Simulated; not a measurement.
**Charge state −1 of V_O (site 2) in NbInO4 (P2/c)**

One charge state (−1) of a vacancy in NbInO4 (P2/c), run in a cell of 24 host atoms with 1 O taken out.

Main program and level: unnamed code; plane-wave PAW DFT, PBEsol; relaxation and single points of a defect supercell at fixed charge in a uniform background.

## 1. Starting point

The cell holds 23 atoms: 4 Nb, 4 In and 15 O. Cell: a = 7.749 Å, b = 7.007 Å, c = 7.557 Å, α = 64.2°, β = 55.5°, γ = 61.4°. It derives from NbInO4 (space group P2/c). Nearest the centre at fractional (0.130, 0.771, 0.489): Nb1 at 1.88 Å, In7 at 2.15 Å, In6 at 2.24 Å, O22 at 2.81 Å, O14 at 2.82 Å, O12 at 2.88 Å, O16 at 2.88 Å, O10 at 2.92 Å. The cell carries charge −1.

Screening for the image-charge correction: ε∞ = principal values (5.11, 5.33, 5.60), ε0 = principal values (17.26, 18.81, 26.69), from a response run on this crystal (DFPT, PBEsol) at that run's own cell.

The cell's shortest repeat is 7.0 Å.

The run is spin-polarised, with the moment locked to 1 μB.

## 2. Relaxation, PBEsol

Each atom starts 0.05 Å or so off its site in a random direction. Forces are taken at one point at (¼, ¼, ¼). The cell holds 1 electron more than the neutral one, with a uniform background that keeps it neutral on the whole. The electron count is odd, so at least one spin is unpaired; this run locks the moment at 1 μB.

File qm1_M1.relax/input.yaml:

```yaml
crystal:
  lattice:
    - [-0.08358643, 5.79628441, 5.14261043]
    - [4.76602246, 0.0, 5.13678082]
    - [4.84960888, 5.79628441, -0.00582962]
  atoms:
    - { symbol: Nb, position: [0.28665504, 0.46334496, 0.53665504] }
    - { symbol: Nb, position: [0.78665504, 0.96334496, 0.03665504] }
    - { symbol: Nb, position: [0.21334496, 0.03665504, 0.96334496] }
    - { symbol: Nb, position: [0.71334496, 0.53665504, 0.46334496] }
    - { symbol: In, position: [0.28468188, 0.46531812, 0.03468188] }
    - { symbol: In, position: [0.78468188, 0.96531812, 0.53468188] }
    - { symbol: In, position: [0.21531812, 0.03468188, 0.46531812] }
    - { symbol: In, position: [0.71531812, 0.53468188, 0.96531812] }
    - { symbol: O, position: [0.26101039, 0.13982246, 0.1197283] }
    - { symbol: O, position: [0.76101039, 0.63982246, 0.6197283] }
    - { symbol: O, position: [0.3697283, 0.72943886, 0.01101039] }
    - { symbol: O, position: [0.8697283, 0.22943886, 0.51101039] }
    - { symbol: O, position: [0.23898961, 0.36017754, 0.3802717] }
    - { symbol: O, position: [0.73898961, 0.86017754, 0.8802717] }
    - { symbol: O, position: [0.6302717, 0.27056114, 0.98898961] }
    - { symbol: O, position: [0.06065518, 0.37698403, 0.83740656] }
    - { symbol: O, position: [0.56065518, 0.87698403, 0.33740656] }
    - { symbol: O, position: [0.08740656, 0.97495424, 0.81065518] }
    - { symbol: O, position: [0.58740656, 0.47495424, 0.31065518] }
    - { symbol: O, position: [0.43934482, 0.12301597, 0.66259344] }
    - { symbol: O, position: [0.93934482, 0.62301597, 0.16259344] }
    - { symbol: O, position: [0.41259344, 0.52504576, 0.68934482] }
    - { symbol: O, position: [0.91259344, 0.02504576, 0.18934482] }
  host:
    repeats: [1, 1, 1]
    atoms:
      - { symbol: Nb, position: [0.28665504, 0.46334496, 0.53665504] }
      - { symbol: Nb, position: [0.78665504, 0.96334496, 0.03665504] }
      # ... 22 more atoms of the perfect host
total_charge: -1
basis:
  ecutwfc: 420
  xc_grid: 2
hamiltonian:
  xc: pbesol
  pseudopotentials: { kind: paw, paw: { folder: soft_1 }, xc_functional: pbe }
kpoints:
  mp_grid: { grid: [1, 1, 1], shift: [0.25, 0.25, 0.25] }
magnetization:
  spin_polarized: true
  initial_magnetization: 1
  spin_locking: { lock_magnetization: hard }
scf:
  occupations: { method: fixed }
  max_iter: 100
output:
  forces: true
  charged_corrections:
    epsilon: [[5.36, 0.0, 0.09], [0.0, 5.11, 0.0], [0.09, 0.0, 5.57]]
    static_epsilon: [[21.05, 0.0, 3.55], [0.0, 17.26, 0.0], [3.55, 0.0, 24.45]]
    defect_position: [0.130272, 0.770561, 0.48899]
relax:
  f_tol: 0.02
  max_steps: 80
  random_displacement: { amplitude: 0.05, seed: 8893 }
checkpoint:
  write: "../qm1_M1.relax.run"
  compress: false
  write_wavefunctions: true
  write_every: 100000
```

Command:

```bash
> dft run input.yaml --threads 4 --pin off --max-ram 15073MiB --backend cpu --events-out ev --progress --plain --runs-dir out
```

Numbers of over 12 decimals in the logs are rounded to 6 here.

Log:

```text
[... repeated set-up lines and file paths are left out, and long positions are rounded to six places ...]
Engine: dft, aarch64-unknown-linux-gnu
Pseudopotentials: kind: paw
Pseudopotential: Nb, paw, valence charge 13, recommended cutoff 420 eV (normal), soft_1/Nb.paw
Pseudopotential: In, paw, valence charge 13, recommended cutoff 420 eV (normal), soft_1/In.paw
Pseudopotential: O, paw, valence charge 6, recommended cutoff 420 eV (normal), soft_1/O.paw
Functional definition: PBEsol
  exchange = pbesol_x
  correlation = pbesol_c
Crystal: 23 atoms, lattice volume = 289.109 Å³
Basis set: ecut = 420 eV, 5665 PW (Γ), exchange–correlation on 108×96×108 points (8 copies of the dense FFT grid, shifted against one another)
Bands: 121, of which v1, the nominal top of the filled ones, is band 98 counted from 1 (97 counted from 0)
Symmetry: 1 space group operations
k-points: 1
Non-local potential: Nb, projectors of the file, l = 0: 3, l = 1: 2, l = 2: 2, l = 3: 1
Non-local potential: In, projectors of the file, l = 0: 2, l = 1: 2, l = 2: 2, l = 3: 1
Non-local potential: O, projectors of the file, l = 0: 2, l = 1: 2, l = 2: 1
PAW form: soft (Blöchl's): semilocal exchange-correlation on the pseudo side does not see the compensation charge
PAW frozen core: Nb, regenerated for the run's functional, and the local potential with it (the file was generated under x = pbe(κ = 0.804, μ = 0.219515), c = pbe(β = 0.066725))
PAW frozen core: In, regenerated for the run's functional, and the local potential with it (the file was generated under x = pbe(κ = 0.804, μ = 0.219515), c = pbe(β = 0.066725))
PAW frozen core: O, regenerated for the run's functional, and the local potential with it (the file was generated under x = pbe(κ = 0.804, μ = 0.219515), c = pbe(β = 0.066725))
PAW one-centre angular grid: Nb, 590 points (default); XC on 64 Gauss nodes
PAW one-centre angular grid: In, 590 points (default); XC on 64 Gauss nodes
PAW one-centre angular grid: O, 110 points (default); XC on 64 Gauss nodes
Initial density: superposition of atomic densities (chi_scale 0.1, normalization cell, long waves kept (reshape's long-wave potential 0.11 eV rms))
Starting moments: Σ|m| = 1 μB on 23 of 23 sites
Initial wavefunctions: pseudopotential atomic-orbital guess
Functional: x = pbesol(κ = 0.804, μ = 0.123457), c = pbesol(β = 0.046)
SCF iter   1: F=—  HF=-48498.771459 eV  |F-HF|=—  |Δ(HF+E_count)|=         —  Δρ=3.71e-2 (↑3.42e-2 ↓3.71e-2)  dr2=1.66e1  dr2_m=7.93e-2  M=1.000 μB ∫|m|=1.020 μB  β_m=0.30  ethr=3.10e-3  ⟨swp⟩=5.0  Hψ=706  notcnv=0  defer=42
preconditioner: auto → Resta (q_TF=auto, 2.555 Å⁻¹)  ε∞=5.1  [insulator: Δε(μ)=0.423 eV  Ē_g=13.794 eV  n_scr=78 (ndim 8)  ℏωp=27.9 eV  f_vac=0.000  ε∞_Penn≈5.1]
spin=Collinear: Resta preconditioning applied to the charge; magnetization (m = ρ↑ − ρ↓) channel mixes plain (no charge-response kernel on spin).
SCF iter   2: F=—  HF=-48496.536645 eV  |F-HF|=—  |Δ(HF+E_count)|=    2.23e0  Δρ=2.35e-2 (↑2.27e-2 ↓2.35e-2)  dr2=4.98e0  dr2_m=7.04e-2  M=1.000 μB ∫|m|=1.023 μB  β_m=0.46  ethr=3.10e-3  ⟨swp⟩=3.0  Hψ=439  notcnv=0  defer=32
SCF iter   3: F=—  HF=-48495.838713 eV  |F-HF|=—  |Δ(HF+E_count)|=   6.98e-1  Δρ=9.27e-3 (↑8.86e-3 ↓9.27e-3)  dr2=7.42e-1  dr2_m=9.32e-3  M=1.000 μB ∫|m|=1.042 μB  β_m=0.55  ethr=2.56e-3  ⟨swp⟩=3.0  Hψ=449  notcnv=0  defer=38
SCF iter   4: F=—  HF=-48495.794743 eV  |F-HF|=—  |Δ(HF+E_count)|=   4.40e-2  Δρ=5.80e-3 (↑5.80e-3 ↓3.06e-3)  dr2=3.13e-1  dr2_m=1.60e-2  M=1.000 μB ∫|m|=1.086 μB  β_m=0.52  ethr=3.81e-4  ⟨swp⟩=3.0  Hψ=372  notcnv=0  defer=43
SCF iter   5: F=—  HF=-48495.774482 eV  |F-HF|=—  |Δ(HF+E_count)|=   2.03e-2  Δρ=1.35e-3 (↑1.35e-3 ↓1.35e-3)  dr2=2.19e-2  dr2_m=4.43e-4  M=1.000 μB ∫|m|=1.100 μB  β_m=0.61  ethr=1.61e-4  ⟨swp⟩=3.0  Hψ=299  notcnv=0  defer=43
SCF iter   6: F=—  HF=-48495.778947 eV  |F-HF|=—  |Δ(HF+E_count)|=   4.47e-3  Δρ=7.40e-4 (↑7.40e-4 ↓6.15e-4)  dr2=5.29e-3  dr2_m=1.62e-4  M=1.000 μB ∫|m|=1.113 μB  β_m=0.67  ethr=1.12e-5  ⟨swp⟩=3.0  Hψ=411  notcnv=0  defer=43
SCF iter   7: F=—  HF=-48495.779838 eV  |F-HF|=—  |Δ(HF+E_count)|=   8.90e-4  Δρ=3.34e-4 (↑3.27e-4 ↓3.34e-4)  dr2=1.17e-3  dr2_m=1.53e-5  M=1.000 μB ∫|m|=1.117 μB  β_m=0.67  ethr=2.71e-6  ⟨swp⟩=2.0  Hψ=383  notcnv=0  defer=43
SCF iter   8: F=—  HF=-48495.780075 eV  |F-HF|=—  |Δ(HF+E_count)|=   2.37e-4  Δρ=1.03e-4 (↑1.03e-4 ↓9.35e-5)  dr2=1.28e-4  dr2_m=2.09e-6  M=1.000 μB ∫|m|=1.120 μB  β_m=0.73  ethr=6.02e-7  ⟨swp⟩=2.0  Hψ=341  notcnv=0  defer=43
SCF iter   9: F=—  HF=-48495.780111 eV  |F-HF|=—  |Δ(HF+E_count)|=   3.60e-5  Δρ=5.92e-5 (↑5.92e-5 ↓5.35e-5)  dr2=4.01e-5  dr2_m=4.10e-7  M=1.000 μB ∫|m|=1.120 μB  β_m=0.71  ethr=6.59e-8  ⟨swp⟩=2.0  Hψ=341  notcnv=0  defer=43
SCF iter  10: F=—  HF=-48495.780118 eV  |F-HF|=—  |Δ(HF+E_count)|=   7.26e-6  Δρ=2.17e-5 (↑2.17e-5 ↓2.05e-5)  dr2=5.40e-6  dr2_m=4.39e-8  M=1.000 μB ∫|m|=1.120 μB  β_m=0.72  ethr=5.13e-9  ⟨swp⟩=2.0  Hψ=792  notcnv=0
SCF iter  11: F=-48495.780119 eV  HF=-48495.780119 eV  |F-HF|=6.19e-7  |Δ(HF+E_count)|=   1.49e-6  Δρ=1.15e-5 (↑1.15e-5 ↓9.66e-6)  dr2=1.44e-6  dr2_m=1.90e-8  M=1.000 μB ∫|m|=1.120 μB  ethr=2.77e-9  ⟨swp⟩=3.0  Hψ=595  notcnv=0
SCF 1 converged in 11 iterations: F = -48495.780119 eV  dr2 = 1.44e-6
  greatest PAW one-centre occupation: 0.998 electrons in one spin orbital (limit 2), on the Nb atom at site 2 (counted from 0), in its partial waves of l = 0
relax step   1: F+E_penalty+E_count = -48495.78011885 eV  Δ(F+E_penalty+E_count) = +0.000e0 eV  max|allowed force component| = 1.967e0 eV/Å  Δτ_max = 0.0000 Å  (11 SCF iters, dr2 threshold 1.00e-5 eV, accepted)
[... the SCF cycles and remarks between the steps are left out from here to the last step ...]
relax step   2: F+E_penalty+E_count = -48496.58009415 eV  Δ(F+E_penalty+E_count) = -8.000e-1 eV  max|allowed force component| = 7.192e-1 eV/Å  Δτ_max = 0.1828 Å  (7 SCF iters, dr2 threshold 1.00e-4 eV, accepted)
relax step   3: F+E_penalty+E_count = -48496.79070086 eV  Δ(F+E_penalty+E_count) = -2.106e-1 eV  max|allowed force component| = 4.554e-1 eV/Å  Δτ_max = 0.1593 Å  (8 SCF iters, dr2 threshold 3.23e-5 eV, accepted)
relax step   4: F+E_penalty+E_count = -48496.85098908 eV  Δ(F+E_penalty+E_count) = -6.029e-2 eV  max|allowed force component| = 3.200e-1 eV/Å  Δτ_max = 0.0588 Å  (7 SCF iters, dr2 threshold 2.77e-5 eV, accepted)
relax step   5: F+E_penalty+E_count = -48496.88756151 eV  Δ(F+E_penalty+E_count) = -3.657e-2 eV  max|allowed force component| = 2.432e-1 eV/Å  Δτ_max = 0.0861 Å  (7 SCF iters, dr2 threshold 4.11e-5 eV, accepted)
[...]
SCF iter   1: F=—  HF=-48496.963967 eV  |F-HF|=—  |Δ(HF+E_count)|=         —  Δρ=1.91e-4 (↑1.91e-4 ↓1.80e-4)  dr2=1.74e-4  dr2_m=6.76e-6  M=1.000 μB ∫|m|=1.121 μB  β_m=0.30  ethr=2.55e-6  ⟨swp⟩=4.0  Hψ=509  notcnv=0  defer=43
SCF iter   2: F=—  HF=-48496.963954 eV  |F-HF|=—  |Δ(HF+E_count)|=   1.31e-5  Δρ=1.25e-4 (↑1.25e-4 ↓1.22e-4)  dr2=7.02e-5  dr2_m=2.87e-6  M=1.000 μB ∫|m|=1.121 μB  β_m=0.53  ethr=8.94e-8  ⟨swp⟩=1.0  Hψ=262  notcnv=0  defer=30
SCF iter   3: F=—  HF=-48496.963746 eV  |F-HF|=—  |Δ(HF+E_count)|=   2.08e-4  Δρ=5.21e-5 (↑5.21e-5 ↓3.92e-5)  dr2=1.66e-5  dr2_m=9.93e-7  M=1.000 μB ∫|m|=1.121 μB  β_m=0.54  ethr=3.60e-8  ⟨swp⟩=2.5  Hψ=393  notcnv=0  defer=30
SCF iter   4: F=—  HF=-48496.963746 eV  |F-HF|=—  |Δ(HF+E_count)|=   6.30e-7  Δρ=1.35e-5 (↑1.35e-5 ↓1.27e-5)  dr2=2.22e-6  dr2_m=3.56e-8  M=1.000 μB ∫|m|=1.121 μB  β_m=0.60  ethr=8.50e-9  ⟨swp⟩=2.0  Hψ=349  notcnv=0  defer=30
SCF iter   5: F=—  HF=-48496.963746 eV  |F-HF|=—  |Δ(HF+E_count)|=   7.63e-8  Δρ=9.07e-6 (↑9.07e-6 ↓6.14e-6)  dr2=8.07e-7  dr2_m=2.95e-8  M=1.000 μB ∫|m|=1.121 μB  β_m=0.60  ethr=1.14e-9  ⟨swp⟩=2.0  Hψ=297  notcnv=0  defer=30
iter 6 did not close the SCF: its close was put off for a magnetic moment that had not settled (scf_convergence_deferred on its scf_iter line)
SCF iter   6: F=-48496.963746 eV  HF=-48496.963746 eV  |F-HF|=3.75e-9  |Δ(HF+E_count)|=   6.60e-8  Δρ=1.84e-6 (↑1.69e-6 ↓1.84e-6)  dr2=3.57e-8  dr2_m=8.10e-10  M=1.000 μB ∫|m|=1.121 μB  β_m=0.77  ethr=5.13e-11  ⟨swp⟩=3.0  Hψ=750  notcnv=0
SCF iter   7: F=-48496.963746 eV  HF=-48496.963746 eV  |F-HF|=9.60e-9  |Δ(HF+E_count)|=   1.27e-8  Δρ=1.31e-6 (↑1.31e-6 ↓1.15e-6)  dr2=1.57e-8  dr2_m=7.60e-11  M=1.000 μB ∫|m|=1.121 μB  ethr=1.83e-11  ⟨swp⟩=1.0  Hψ=612  notcnv=0
SCF 13 converged in 7 iterations: F = -48496.963746 eV  dr2 = 1.57e-8
relax step  13: F+E_penalty+E_count = -48496.96374572 eV  Δ(F+E_penalty+E_count) = -1.969e-4 eV  max|allowed force component| = 6.900e-3 eV/Å  Δτ_max = 0.0038 Å  (7 SCF iters, accepted)
NSCF: frozen V_eff on 1 k-points
the band table was solved once a step of the walk had ended and its energy, with any forces and stress, was formed, with the checks that follow a solve (1152 applications of the Hamiltonian). They found nothing against the state; [...]
SCF converged after 7 iterations
Stability checked in part: among states of this total moment the steps that led to this state did not find it unstable. No probe was made; neither looks for a lower state of another moment (fixed_total_moment; see scf.lower_state_search)
Magnetization: 1.0000 μB (98.0000 up, 97.0000 down)
Absolute magnetization: 1.1254 μB (∫|ρ↑−ρ↓|, with the PAW one-centre terms)
Spin contamination: 0.0033 ħ² per cell (⟨S²⟩ above its minimum at these occupations)
Per-site moments (μB) at R_I (Å): [(0.211787, 0.743839), (0.018743, 0.777899), (0.037230, 0.772393), [... 20 left out ...]
Free energy (F): -48496.963746 eV
Harris-Foulkes:  -48496.963746 eV  (|F-HF|=9.60e-9)
Internal energy: -48496.963746 eV  (E = F + TS)
E sigma→0 (E₀):  -48496.963746 eV
Fermi energy:    11.727440 (↑ 11.727440, ↓ 9.898547) eV
--- Per-component energies (eV) ---
  E_band       = -669.637110
  E_kinetic    = 4908.696879
  E_local      = -12509.178749  (includes V_loc(G=0)·N_el)
  E_nonlocal   = 2483.503008
  E_hartree    = 4607.264030
  E_xc         = -2288.854323
  E_vxc        = -2524.539561  (∫ρ·V_xc dr)
  E_paw        = -31019.108937  (= ΣΔE_a)
  E_vpaw       = -2242.657050  (= ΣTr[D̂ρ^β])
  E_aug_tail   = 0.011809  (compensation charges beyond the density's cutoff)
  E_ewald      = -14681.525233
  E_core_change = 2.227771  (= ΣΔE_core)
  E_smearing   = -0.000000  (= −TS)
  E_closure    = -0.000000  (closes the sum)
  E_deformation_potential = -17.377629  (in the stress; not in F)
  Σ components = -48496.963746   (vs F -48496.963746, Δ=0.00e0)
--- Forces (eV/Å), atoms counted from 1 ---
  atom   1  Nb     0.00192092    -0.00310796    -0.00153793
  atom   2  Nb    -0.00424786    -0.00171485     0.00661133
  atom   3  Nb     0.00387217    -0.00594645     0.00144781
  atom   4  Nb     0.00213925     0.00295875    -0.00489149
  atom   5  In     0.00270179    -0.00187462    -0.00091779
  atom   6  In    -0.00619328     0.00302938    -0.00547976
  atom   7  In    -0.00443028     0.00057335     0.00196953
  atom   8  In    -0.00690108    -0.00533929     0.00118433
  atom   9  O      0.00016066    -0.00179963    -0.00045972
  atom  10  O      0.00337417     0.00022186     0.00267300
  atom  11  O     -0.00483333     0.00160881    -0.00198255
  atom  12  O      0.00593055     0.00058208     0.00527497
  atom  13  O      0.00035082     0.00201683     0.00053338
  atom  14  O      0.00278667    -0.00013698     0.00252687
  atom  15  O     -0.00182546    -0.00166545    -0.00292609
  atom  16  O      0.00192141     0.00337719    -0.00375530
  atom  17  O     -0.00263443    -0.00242329    -0.00494632
  atom  18  O      0.00354839     0.00037637    -0.00181886
  atom  19  O      0.00426421     0.00141180     0.00455636
  atom  20  O     -0.00293162     0.00481618     0.00312040
  atom  21  O      0.00167933    -0.00096458    -0.00195259
  atom  22  O     -0.00151894     0.00242553    -0.00006336
  atom  23  O      0.00083436     0.00161692     0.00082379
  max |Σ_I F_I| component: 4.19e-5 eV/Å
--- Charged-cell corrections in eV (Makov–Payne, q = -1.000 e, ε = [[21.050, 0.000, 3.550], [0.000, 17.260, 0.000], [3.550, 0.000, 24.450]]) ---
  F (periodic)     = -48496.963746  (uncorrected; the corrections below are reported, never added to it)
  E_corr1          = +0.151674  (monopole, q²α_M/2ε̄L, of the cell on which ε is isotropic)
  F Makov-Payne    = -48496.812072  (F + E_corr1; no measured alignment; for a localised charge, not one spread in a band: unchecked)
  no potential alignment in this run, which stands beside a crystal: run the host's input off dft write-host-input, and read the two finished runs by dft place-levels (neither reads a slab, a wire or a sheet, whose cell leaves a vacuum)
--- Band table (eV) ---
  k-point 0 ↑: bands = ["-45.6068", "-45.5837", "-45.4191", "-45.0868", [... 113 left out ...] "16.6447", "16.7362", "16.9270", "17.0739"]
  k-point 0 ↓: bands = ["-45.5806", "-45.5337", "-45.3421", "-44.7800", [... 113 left out ...] "16.7107", "16.8127", "16.9743", "17.1305"]
--- Relaxed structure (13 steps of the walk, 11 accepted, 0 SCFs on fresh bases) ---
  F+E_penalty+E_count = -48496.96374572 eV   max|allowed force component| = 6.900e-3 eV/Å
  atoms:
    - { symbol: Nb, position: [0.293736, 0.446436, 0.531991] }
    - { symbol: Nb, position: [0.779940, 0.968897, 0.038328] }
    - { symbol: Nb, position: [0.211886, 0.041206, 0.967336] }
    - { symbol: Nb, position: [0.727607, 0.534814, 0.457504] }
    - { symbol: In, position: [0.287784, 0.467479, 0.027731] }
    - { symbol: In, position: [0.783662, 0.962647, 0.535276] }
    - { symbol: In, position: [0.215721, -0.063635, 0.483663] }
    - { symbol: In, position: [0.718436, 0.534134, 0.966708] }
    - { symbol: O, position: [0.272431, 0.138555, 0.115472] }
    - { symbol: O, position: [0.770665, 0.633879, 0.625750] }
    - { symbol: O, position: [0.369808, 0.734462, 0.010295] }
    - { symbol: O, position: [0.853125, 0.225358, 0.530369] }
    - { symbol: O, position: [0.222088, 0.404483, 0.365353] }
    - { symbol: O, position: [0.730734, 0.862454, 0.885217] }
    - { symbol: O, position: [0.628418, 0.277531, 0.987626] }
    - { symbol: O, position: [0.063868, 0.379720, 0.844945] }
    - { symbol: O, position: [0.576141, 0.885388, 0.347906] }
    - { symbol: O, position: [0.081209, 0.972503, 0.822751] }
    - { symbol: O, position: [0.592922, 0.484186, 0.310359] }
    - { symbol: O, position: [0.436727, 0.128002, 0.655255] }
    - { symbol: O, position: [0.939148, 0.619679, 0.152464] }
    - { symbol: O, position: [0.409393, 0.546807, 0.679485] }
    - { symbol: O, position: [0.910238, 0.036925, 0.189095] }
```

Wall time 45 s (4 threads of Arm Neoverse V1, shared host); peak memory 0.75 GiB; 2.9 min of CPU time.

Relaxation path:

```csv
step,energy less that of the first step (eV),largest force component (eV/Å)
1,0.0000,1.9673
2,-0.8000,0.7192
3,-1.0106,0.4554
4,-1.0709,0.3200
5,-1.1074,0.2432
6,-1.1410,0.2802
7,-1.1515,0.4207
8,-1.1788,0.0994
9,-1.1764,0.1069
10,-1.1829,0.0309
11,-1.1824,0.0827
12,-1.1834,0.0274
13,-1.1836,0.0069
```

Relaxation steps 9, 11 were tried and not accepted.

The atoms that moved most (Å, from the sites as typed, ahead of the random displacement, the mean shift of all atoms taken out):

```csv
atom,dx,dy,dz,length
In7,-0.382,0.102,-0.503,0.640
O13,0.138,-0.191,0.141,0.274
O17,0.087,0.144,0.123,0.209
O22,0.054,-0.082,0.096,0.137
O12,0.073,0.009,-0.106,0.129
Nb1,-0.106,0.008,-0.050,0.118
O21,-0.068,-0.066,-0.018,0.096
O19,0.039,0.024,0.076,0.089
```

Final coordinates:

```xyz
23
Lattice="-0.0836 5.7963 5.1426 4.7660 0.0000 5.1368 4.8496 5.7963 -0.0058" Properties=species:S:1:pos:R:3 pbc="T T T"
Nb    4.6831    4.7861    3.8007
Nb    4.7385    4.7429    8.9877
Nb    4.8699    6.8351    1.2957
Nb    4.7068    6.8692    6.4864
In    2.3384    1.8288    3.8811
In    7.1184    7.6449    8.9719
In    2.0243    4.0538    0.7797
In    7.1738    9.7676    6.4327
O     1.1976    2.2484    2.1121
O     5.9913    8.0940    7.2157
O     3.5195    2.2032    5.6745
O     3.5748    8.0191    5.5418
O     3.6810    3.4050    3.2177
O     8.3424    9.3665    8.1830
O     6.0598    9.3670    4.6516
O     5.9021    5.2677    2.2741
O     5.8588    5.3560    7.5089
O     8.6182    5.2396    5.4084
O     3.7632    5.2357    5.5345
O     3.7513    6.3294    2.8996
O     3.6143    6.3273    8.0119
O     5.8671    6.3114    4.9102
O     1.0169    6.3721    4.8696
```

The largest force component ends at 0.0069 eV/Å, within the tolerance of 0.02 eV/Å. The energy fell by 1.18 eV, counted from the randomly displaced start.

The atoms nearest to the centre after the run:

```csv
atom,distance (Å)
In7,1.567
Nb1,1.984
In6,2.243
O22,2.742
O13,2.747
O10,2.861
O14,2.870
O16,2.892
O12,2.901
O9,2.947
O19,2.948
```

(Part 1 of 2 ends here.)

[Logs are printed without paths, hosts, clocks, repeated set-up lines and the standing remarks that a program may print on its own settings, such as how far it seeks lower states.]

[Hosts, paths, dates, database ids (printed as entryN), source tags and the programs' standing remarks are cut or masked in the printed files.]

[A defect's name tells the site on which it was built; relaxed atoms can leave that site.]

[For some hosts the program warned that the k-mesh of the response run may be too coarse for force constants and the static dielectric constant; such warnings are not shown here.]
